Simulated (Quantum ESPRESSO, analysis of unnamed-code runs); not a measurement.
Entries from a set of simulations; values are calculated unless marked as measured.

**Vibrations at H_i in ScOF (P2_1/c) from displaced atoms (Quantum ESPRESSO)**

The cell holds 49 atoms: 16 Sc, 16 O, 16 F and 1 H. Its edges and angles: a = 9.449 Å, b = 8.408 Å, c = 9.449 Å, α = 109.8°, β = 114.3°, γ = 108.8°. It derives from ScOF. Nearest the centre at fractional (0.500, 0.426, 0.547): H49 at 0.76 Å, O32 at 0.92 Å, Sc1 at 1.60 Å, O21 at 2.02 Å, F43 at 2.08 Å, O17 at 2.09 Å, Sc7 at 2.33 Å, Sc12 at 2.34 Å. The cell carries charge +1.

- method: Quantum ESPRESSO plane-wave DFT, PBEsol, GBRV 1.5 PBEsol potentials; relaxation of all atoms of a defect supercell at fixed charge in a uniform background (and 2 further levels or steps)
- program: Quantum ESPRESSO 7.5 and analysis of the unnamed code runs 0.2.0
- settings of one run: cutoff 612.256 eV, 200 bands, valence H: 1.0, F: 7.0, Sc: 11.0, O: 6.0 e, potential kinds H: us, F: us, Sc: us, O: us
- cost: 31 runs, 19 min in all on 4 MPI ranks of AMD EPYC 9R14 (Zen 4), shared host (the runs of this entry)
- notes: The cell carries charge +1 in a uniform background. Limits: harmonic modes at zero temperature, one cell at the zone centre, and PBEsol’s own bond lengths, which move frequencies by a few per cent; hydrogen in a bridge or a short hydrogen bond is strongly anharmonic, and modes on the outer displaced atoms depend on the cut.
- atoms displaced: 5
- highest modes: 2999, 1531, 827, 493 cm⁻¹
- highest mode lies on: H49, share 0.93

The highest mode lies at 2999 cm⁻¹, with a share of 0.93 on H49. In the relaxed cell the nearest neighbours of H49 are O32 at 1.02 Å, F43 at 1.45 Å and Sc12 at 2.03 Å.

[Hosts, paths, dates, database ids (printed as entryN), source tags and the programs' standing remarks are cut or masked in the printed files.]
